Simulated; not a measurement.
# ZnS: band edges against volume, part 2 of 3

How do the gap and the masses of ZnS follow its volume? The cell was relaxed beforehand at this level; its volume lies 0.7 % under that of the starting entry.

DFT r2SCAN, scalar-relativistic, plane waves, PAW; PAW set soft_1.

So far, gap on the ground-state mesh (eV): step 2 (tighter thresholds) 2.70; step 4 (band edges, V/V0 = 1) 2.70; step 8 (band edges, V/V0 = 1.02) 2.60; step 10 (band edges, V/V0 = 0.96) 2.88.

The database entry behind the starting cell differs from later determinations by our own check (about 0.1 % short), so it need not match the best structure at ambient conditions.

### Step 11. Cell, V/V0 = 1.04

The cell differs from the one that the last finished run ended in (a 3.760 → 3.862 Å, b 3.760 → 3.862 Å, c 3.760 → 3.862 Å).

File input.yaml:

```yaml
crystal:
  lattice:
    - [0.0, 2.7308565877, 2.7308565877]
    - [2.7308565877, 0.0, 2.7308565877]
    - [2.7308565877, 2.7308565877, 0.0]
  atoms:
    - { symbol: Zn, position: [0.75, 0.75, 0.75] }
    - { symbol: S, position: [0.0, 0.0, 0.0] }
kpoints:
  mp_grid: { grid: [6, 6, 6] }
hamiltonian:
  xc: r2scan
  pseudopotentials: { kind: paw, paw: { folder: soft_1 } }
scf:
  occupations: { method: gaussian, width: 0.02 }
output:
  forces: true
  stress: true
  eigenvalues: true
```

Launch:

```bash
$ dft run input.yaml --threads 4 --pin off --max-ram 9216MiB --backend cpu --events-out ev --progress --plain --runs-dir out
```

Numbers of over 12 decimals in the logs are rounded to 6 here.

The log of the run:

```text
[...]
Crystal: 2 atoms, lattice volume = 40.731 Å³
Basis set: ecut = 500 eV, 1037 PW (Γ), exchange–correlation on 120×120×120 points (64 copies of the dense FFT grid, shifted against one another)
Bands: 13, of which v1, the nominal top of the filled ones, is band 9 counted from 1 (8 counted from 0)
Symmetry: 24 space group operations
[...]
--- Band table (eV; the first three rows and the last of 16) ---
  k-point 0: bands = [... 5 lower, -0.8012, 5.0852, 5.0852, 5.0852, 7.6018, 11.9745, 11.9745, 11.9745]
  k-point 1: bands = [... 5 lower, -0.8026, 3.4574, 4.8482, 4.8482, 8.6965, 11.9082, 12.3708, 12.3708]
  k-point 2: bands = [... 5 lower, -0.7901, 1.2533, 4.4311, 4.4311, 8.9501, 12.5947, 12.5947, 13.3279]
  k-point 15: bands = [... 5 lower, -0.4707, 0.6011, 2.5384, 2.5456, 10.2943, 10.8242, 14.5694, 14.5845]
[key lines of the parts left out:]
SCF converged after 7 iterations
Free energy (F): -4233.435395 eV
Fermi energy:    6.343621 eV
P = ⅓ Tr σ = -2.8163 GPa (-28.163 kbar)
```

The job ended after 0.84 s (4 threads of Arm Neoverse V2, shared host; peak memory 0.43 GiB).

The pressure is -2.82 GPa.

The run ends at a pressure of -2.82 GPa.

### Step 12. Band edges, V/V0 = 1.04

input.yaml, the sections that differ from step 11:

```yaml
scf:
  occupations: { method: gaussian, width: 0.01 }
  n_extra_bands: 8
output:
  eigenvalues: true
  eigenstates:
    kpoints:
      - [0.0, 0.0, 0.0]
      - [0.0, 0.003477035, 0.003477035]
      - [0.003477035, 0.0, 0.003477035]
      - [0.003477035, 0.003477035, 0.0]
      - [0.002458635, 0.002458635, 0.004917269]
      - [-0.002458635, 0.002458635, 0.0]
      - [0.002458635, 0.004917269, 0.002458635]
      - [-0.002458635, 0.0, 0.002458635]
      [... 98 more points cut here ...]
checkpoint:
  read: start.run
  write: ck
  compress: false
  write_wavefunctions: false
  write_every: 100000
# crystal, kpoints, hamiltonian: as in step 11
```

The log of the run:

```text
[...]
Crystal: 2 atoms, lattice volume = 40.731 Å³
Basis set: ecut = 500 eV, 1037 PW (Γ), exchange–correlation on 120×120×120 points (64 copies of the dense FFT grid, shifted against one another)
Bands: 17, of which v1, the nominal top of the filled ones, is band 9 counted from 1 (8 counted from 0)
Symmetry: 24 space group operations
[...]
k-points: 16 of 216 (time reversal used)
[...]
--- Band table (eV; the first three rows and the last of 16) ---
  k-point 0: bands = [... 5 lower, -0.8014, 5.0852, 5.0852, 5.0852, 7.6018, 11.9745, 11.9745, 11.9745, ... 4 higher]
  k-point 1: bands = [... 5 lower, -0.8028, 3.4573, 4.8481, 4.8481, 8.6965, 11.9082, 12.3708, 12.3708, ... 4 higher]
  k-point 2: bands = [... 5 lower, -0.7903, 1.2532, 4.4311, 4.4311, 8.9500, 12.5946, 12.5946, 13.3278, ... 4 higher]
  k-point 15: bands = [... 5 lower, -0.4709, 0.6011, 2.5383, 2.5455, 10.2943, 10.8242, 14.5693, 14.5844, ... 4 higher]
[key lines of the parts left out:]
SCF converged after 2 iterations
Free energy (F): -4233.435395 eV
Fermi energy:    6.343496 eV
```

It took 2.4 s on 4 threads; peak memory 0.41 GiB.

Principal masses from central differences at 0.008 and 0.03 1/Å; none where several bands meet, where no mass tensor could be fitted or where the gap at the point is too small for a parabola. Band extrema:

```tsv
band	point	k1	k2	k3	valleys in the zone	degeneracy	E - E_VBM (eV)	direct gap there (eV)	m1 (m_e)	m2 (m_e)	m3 (m_e)	DOS mass of one valley (m_e)	conductivity mass (m_e)	non-parabolicity (1/eV)
conduction	Γ	0	0	0	1	1	2.517	2.517	0.187	0.187	0.187	0.187	0.187	-
valence	Γ	0	0	0	1	3	0	2.517	-	-	-	-	-	-
```

The gap is 2.517 eV, -179 meV against the first member of the series.

### Step 13. Cell, V/V0 = 0.94

The cell differs from the one that the last finished run ended in (a 3.862 → 3.734 Å, b 3.862 → 3.734 Å, c 3.862 → 3.734 Å).

input.yaml, the sections that differ from step 12:

```yaml
crystal:
  lattice:
    - [0.0, 2.6403635678, 2.6403635678]
    - [2.6403635678, 0.0, 2.6403635678]
    - [2.6403635678, 2.6403635678, 0.0]
  atoms:
    - { symbol: Zn, position: [0.75, 0.75, 0.75] }
    - { symbol: S, position: [0.0, 0.0, 0.0] }
scf:
  occupations: { method: gaussian, width: 0.02 }
output:
  forces: true
  stress: true
  eigenvalues: true
# kpoints, hamiltonian: as in step 12
# checkpoint: removed
```

The log of the run:

```text
[...]
Crystal: 2 atoms, lattice volume = 36.815 Å³
Basis set: ecut = 500 eV, 941 PW (Γ), exchange–correlation on 120×120×120 points (64 copies of the dense FFT grid, shifted against one another)
Bands: 13, of which v1, the nominal top of the filled ones, is band 9 counted from 1 (8 counted from 0)
Symmetry: 24 space group operations
[...]
P = ⅓ Tr σ = 5.5236 GPa (55.236 kbar)
--- Band table (eV; the first three rows and the last of 16) ---
  k-point 0: bands = [... 5 lower, 0.2544, 6.4328, 6.4328, 6.4328, 9.4166, 13.2253, 13.2253, 13.2253]
  k-point 1: bands = [... 5 lower, 0.2522, 4.6760, 6.1485, 6.1485, 10.4628, 13.3213, 13.6735, 13.6735]
  k-point 2: bands = [... 5 lower, 0.2687, 2.2289, 5.6556, 5.6556, 10.5304, 13.8923, 13.8923, 15.0690]
  k-point 15: bands = [... 5 lower, 0.6724, 1.4618, 3.4060, 3.4824, 11.5495, 12.3671, 16.1589, 16.2141]
[key lines of the parts left out:]
SCF converged after 7 iterations
Free energy (F): -4233.411305 eV
Fermi energy:    7.924756 eV
```

Run time: 0.87 s. Hardware: 4 threads; peak memory 0.42 GiB; 2.6 s of CPU time.

The pressure is 5.52 GPa.

The run ends at a pressure of 5.52 GPa.

### Step 14. Band edges, V/V0 = 0.94

input.yaml, the sections that differ from step 13:

```yaml
scf:
  occupations: { method: gaussian, width: 0.01 }
  n_extra_bands: 8
output:
  eigenvalues: true
  eigenstates:
    kpoints:
      - [0.0, 0.0, 0.0]
      - [0.0, 0.003361815, 0.003361815]
      - [0.003361815, 0.0, 0.003361815]
      - [0.003361815, 0.003361815, 0.0]
      - [0.002377162, 0.002377162, 0.004754325]
      - [-0.002377162, 0.002377162, 0.0]
      - [0.002377162, 0.004754325, 0.002377162]
      - [-0.002377162, 0.0, 0.002377162]
      [... 98 more points cut here ...]
checkpoint:
  read: start.run
  write: ck
  compress: false
  write_wavefunctions: false
  write_every: 100000
# crystal, kpoints, hamiltonian: as in step 13
```

The log of the run:

```text
[...]
Crystal: 2 atoms, lattice volume = 36.815 Å³
Basis set: ecut = 500 eV, 941 PW (Γ), exchange–correlation on 120×120×120 points (64 copies of the dense FFT grid, shifted against one another)
Bands: 17, of which v1, the nominal top of the filled ones, is band 9 counted from 1 (8 counted from 0)
Symmetry: 24 space group operations
[...]
k-points: 16 of 216 (time reversal used)
[...]
--- Band table (eV; the first three rows and the last of 16) ---
  k-point 0: bands = [... 5 lower, 0.2543, 6.4327, 6.4327, 6.4327, 9.4165, 13.2252, 13.2252, 13.2252, ... 4 higher]
  k-point 1: bands = [... 5 lower, 0.2521, 4.6760, 6.1484, 6.1484, 10.4627, 13.3212, 13.6735, 13.6735, ... 4 higher]
  k-point 2: bands = [... 5 lower, 0.2686, 2.2288, 5.6555, 5.6555, 10.5303, 13.8923, 13.8923, 15.0689, ... 4 higher]
  k-point 15: bands = [... 5 lower, 0.6723, 1.4617, 3.4059, 3.4824, 11.5495, 12.3670, 16.1588, 16.2141, ... 4 higher]
[key lines of the parts left out:]
SCF converged after 2 iterations
Free energy (F): -4233.411305 eV
Fermi energy:    7.924629 eV
```

Wall time 2.3 s (4 threads); peak memory 0.4 GiB.

Principal masses from central differences at 0.008 and 0.03 1/Å; none where several bands meet, where no mass tensor could be fitted or where the gap at the point is too small for a parabola. Band extrema:

```tsv
band	point	k1	k2	k3	valleys in the zone	degeneracy	E - E_VBM (eV)	direct gap there (eV)	m1 (m_e)	m2 (m_e)	m3 (m_e)	DOS mass of one valley (m_e)	conductivity mass (m_e)	non-parabolicity (1/eV)
conduction	Γ	0	0	0	1	1	2.984	2.984	0.203	0.203	0.203	0.203	0.203	-
valence	Γ	0	0	0	1	3	0	2.984	-	-	-	-	-	-
```

The gap is 2.984 eV, +289 meV against the first member of the series.

### Step 15. Cell, V/V0 = 1.06

The cell differs from the one that the last finished run ended in (a 3.734 → 3.887 Å, b 3.734 → 3.887 Å, c 3.734 → 3.887 Å).

input.yaml, the sections that differ from step 14:

```yaml
crystal:
  lattice:
    - [0.0, 2.7482510477, 2.7482510477]
    - [2.7482510477, 0.0, 2.7482510477]
    - [2.7482510477, 2.7482510477, 0.0]
  atoms:
    - { symbol: Zn, position: [0.75, 0.75, 0.75] }
    - { symbol: S, position: [0.0, 0.0, 0.0] }
scf:
  occupations: { method: gaussian, width: 0.02 }
output:
  forces: true
  stress: true
  eigenvalues: true
# kpoints, hamiltonian: as in step 14
# checkpoint: removed
```

The log of the run:

```text
[...]
Crystal: 2 atoms, lattice volume = 41.514 Å³
Basis set: ecut = 500 eV, 1067 PW (Γ), exchange–correlation on 120×120×120 points (64 copies of the dense FFT grid, shifted against one another)
Bands: 13, of which v1, the nominal top of the filled ones, is band 9 counted from 1 (8 counted from 0)
Symmetry: 24 space group operations
[...]
--- Band table (eV; the first three rows and the last of 16) ---
  k-point 0: bands = [... 5 lower, -0.9950, 4.8488, 4.8488, 4.8488, 7.2799, 11.7498, 11.7498, 11.7498]
  k-point 1: bands = [... 5 lower, -0.9963, 3.2433, 4.6197, 4.6197, 8.3802, 11.6579, 12.1369, 12.1369]
  k-point 2: bands = [... 5 lower, -0.9844, 1.0844, 4.2159, 4.2159, 8.6655, 12.3615, 12.3615, 13.0175]
  k-point 15: bands = [... 5 lower, -0.6793, 0.4522, 2.3733, 2.3932, 10.0714, 10.5407, 14.2893, 14.2894]
[key lines of the parts left out:]
SCF converged after 7 iterations
Free energy (F): -4233.418663 eV
Fermi energy:    6.064436 eV
P = ⅓ Tr σ = -4.0165 GPa (-40.165 kbar)
```

The job ended after 0.84 s (4 threads; peak memory 0.43 GiB; 2.6 s of CPU time).

The pressure is -4.02 GPa.

The run ends at a pressure of -4.02 GPa.

### Step 16. Band edges, V/V0 = 1.06

input.yaml, the sections that differ from step 15:

```yaml
scf:
  occupations: { method: gaussian, width: 0.01 }
  n_extra_bands: 8
output:
  eigenvalues: true
  eigenstates:
    kpoints:
      - [0.0, 0.0, 0.0]
      - [0.0, 0.003499182, 0.003499182]
      - [0.003499182, 0.0, 0.003499182]
      - [0.003499182, 0.003499182, 0.0]
      - [0.002474295, 0.002474295, 0.004948591]
      - [-0.002474295, 0.002474295, 0.0]
      - [0.002474295, 0.004948591, 0.002474295]
      - [-0.002474295, 0.0, 0.002474295]
      [... 98 more points cut here ...]
checkpoint:
  read: start.run
  write: ck
  compress: false
  write_wavefunctions: false
  write_every: 100000
# crystal, kpoints, hamiltonian: as in step 15
```

The log of the run:

```text
[...]
Crystal: 2 atoms, lattice volume = 41.514 Å³
Basis set: ecut = 500 eV, 1067 PW (Γ), exchange–correlation on 120×120×120 points (64 copies of the dense FFT grid, shifted against one another)
Bands: 17, of which v1, the nominal top of the filled ones, is band 9 counted from 1 (8 counted from 0)
Symmetry: 24 space group operations
[...]
k-points: 16 of 216 (time reversal used)
[...]
--- Band table (eV; the first three rows and the last of 16) ---
  k-point 0: bands = [... 5 lower, -0.9952, 4.8487, 4.8487, 4.8487, 7.2799, 11.7497, 11.7497, 11.7497, ... 4 higher]
  k-point 1: bands = [... 5 lower, -0.9965, 3.2432, 4.6197, 4.6197, 8.3802, 11.6579, 12.1369, 12.1369, ... 4 higher]
  k-point 2: bands = [... 5 lower, -0.9847, 1.0843, 4.2158, 4.2158, 8.6655, 12.3615, 12.3615, 13.0175, ... 4 higher]
  k-point 15: bands = [... 5 lower, -0.6795, 0.4522, 2.3733, 2.3931, 10.0713, 10.5407, 14.2893, 14.2893, ... 4 higher]
[key lines of the parts left out:]
SCF converged after 2 iterations
Free energy (F): -4233.418663 eV
Fermi energy:    6.064317 eV
```

Elapsed: 2.5 s, on 4 threads; peak memory 0.41 GiB; 9 s of CPU time.

Principal masses from central differences at 0.008 and 0.03 1/Å; none where several bands meet, where no mass tensor could be fitted or where the gap at the point is too small for a parabola. Band extrema:

```tsv
band	point	k1	k2	k3	valleys in the zone	degeneracy	E - E_VBM (eV)	direct gap there (eV)	m1 (m_e)	m2 (m_e)	m3 (m_e)	DOS mass of one valley (m_e)	conductivity mass (m_e)	non-parabolicity (1/eV)
conduction	Γ	0	0	0	1	1	2.431	2.431	0.184	0.184	0.184	0.184	0.184	-
valence	Γ	0	0	0	1	3	0	2.431	-	-	-	-	-	-
```

The gap is 2.431 eV, -264 meV against the first member of the series.

### Step 17. Cell, V/V0 = 0.91

The cell differs from the one that the last finished run ended in (a 3.887 → 3.694 Å, b 3.887 → 3.694 Å, c 3.887 → 3.694 Å).

input.yaml, the sections that differ from step 16:

```yaml
crystal:
  lattice:
    - [0.0, 2.6119703612, 2.6119703612]
    - [2.6119703612, 0.0, 2.6119703612]
    - [2.6119703612, 2.6119703612, 0.0]
  atoms:
    - { symbol: Zn, position: [0.75, 0.75, 0.75] }
    - { symbol: S, position: [0.0, 0.0, 0.0] }
scf:
  occupations: { method: gaussian, width: 0.02 }
output:
  forces: true
  stress: true
  eigenvalues: true
# kpoints, hamiltonian: as in step 16
# checkpoint: removed
```

The log of the run:

```text
[...]
Crystal: 2 atoms, lattice volume = 35.640 Å³
Basis set: ecut = 500 eV, 893 PW (Γ), exchange–correlation on 108×108×108 points (64 copies of the dense FFT grid, shifted against one another)
Bands: 13, of which v1, the nominal top of the filled ones, is band 9 counted from 1 (8 counted from 0)
Symmetry: 24 space group operations
[...]
--- Band table (eV; the first three rows and the last of 16) ---
  k-point 0: bands = [... 5 lower, 0.6028, 6.8996, 6.8996, 6.8996, 10.0378, 13.6484, 13.6484, 13.6484]
  k-point 1: bands = [... 5 lower, 0.6002, 5.0972, 6.5984, 6.5984, 11.0599, 13.8081, 14.1147, 14.1147]
  k-point 2: bands = [... 5 lower, 0.6182, 2.5704, 6.0790, 6.0790, 11.0633, 14.3314, 14.3314, 15.6614]
  k-point 15: bands = [... 5 lower, 1.0521, 1.7641, 3.7015, 3.8107, 11.9793, 12.8764, 16.7065, 16.7602]
[key lines of the parts left out:]
SCF converged after 7 iterations
Free energy (F): -4233.358261 eV
Fermi energy:    8.468803 eV
P = ⅓ Tr σ = 9.0329 GPa (90.329 kbar)
```

Run time: 0.79 s. Hardware: 4 threads; peak memory 0.39 GiB.

The pressure is 9.03 GPa.

The run ends at a pressure of 9.03 GPa.

### Step 18. Band edges, V/V0 = 0.91

input.yaml, the sections that differ from step 17:

```yaml
scf:
  occupations: { method: gaussian, width: 0.01 }
  n_extra_bands: 8
output:
  eigenvalues: true
  eigenstates:
    kpoints:
      - [0.0, 0.0, 0.0]
      - [0.0, 0.003325664, 0.003325664]
      - [0.003325664, 0.0, 0.003325664]
      - [0.003325664, 0.003325664, 0.0]
      - [0.0023516, 0.0023516, 0.004703199]
      - [-0.0023516, 0.0023516, 0.0]
      - [0.0023516, 0.004703199, 0.0023516]
      - [-0.0023516, 0.0, 0.0023516]
      [... 98 more points cut here ...]
checkpoint:
  read: start.run
  write: ck
  compress: false
  write_wavefunctions: false
  write_every: 100000
# crystal, kpoints, hamiltonian: as in step 17
```

The log of the run:

```text
[...]
Crystal: 2 atoms, lattice volume = 35.640 Å³
Basis set: ecut = 500 eV, 893 PW (Γ), exchange–correlation on 108×108×108 points (64 copies of the dense FFT grid, shifted against one another)
Bands: 17, of which v1, the nominal top of the filled ones, is band 9 counted from 1 (8 counted from 0)
Symmetry: 24 space group operations
[...]
k-points: 16 of 216 (time reversal used)
[...]
--- Band table (eV; the first three rows and the last of 16) ---
  k-point 0: bands = [... 5 lower, 0.6028, 6.8995, 6.8995, 6.8995, 10.0378, 13.6483, 13.6483, 13.6483, ... 4 higher]
  k-point 1: bands = [... 5 lower, 0.6002, 5.0971, 6.5983, 6.5983, 11.0599, 13.8080, 14.1146, 14.1146, ... 4 higher]
  k-point 2: bands = [... 5 lower, 0.6182, 2.5704, 6.0789, 6.0789, 11.0633, 14.3314, 14.3314, 15.6613, ... 4 higher]
  k-point 15: bands = [... 5 lower, 1.0521, 1.7641, 3.7014, 3.8106, 11.9793, 12.8764, 16.7064, 16.7601, ... 4 higher]
[key lines of the parts left out:]
SCF converged after 2 iterations
Free energy (F): -4233.358261 eV
Fermi energy:    8.468683 eV
```

It took 2.2 s on 4 threads; peak memory 0.37 GiB; 8.1 s of CPU time.

Principal masses from central differences at 0.008 and 0.03 1/Å; none where several bands meet, where no mass tensor could be fitted or where the gap at the point is too small for a parabola. Band extrema:

```tsv
band	point	k1	k2	k3	valleys in the zone	degeneracy	E - E_VBM (eV)	direct gap there (eV)	m1 (m_e)	m2 (m_e)	m3 (m_e)	DOS mass of one valley (m_e)	conductivity mass (m_e)	non-parabolicity (1/eV)
conduction	Γ	0	0	0	1	1	3.138	3.138	0.208	0.208	0.208	0.208	0.208	-
valence	Γ	0	0	0	1	3	0	3.138	-	-	-	-	-	-
```

The gap is 3.138 eV, +443 meV against the first member of the series.

(Part 2 of 3 ends here.)

[Launcher and loader lines and one remark on files are left out of these logs.]

[Logs are printed without paths, hosts, clocks, repeated set-up lines and the standing remarks that a program may print on its own settings, such as how far it seeks lower states.]

[Hosts, paths, dates, database ids (printed as entryN), source tags and the programs' standing remarks are cut or masked in the printed files.]
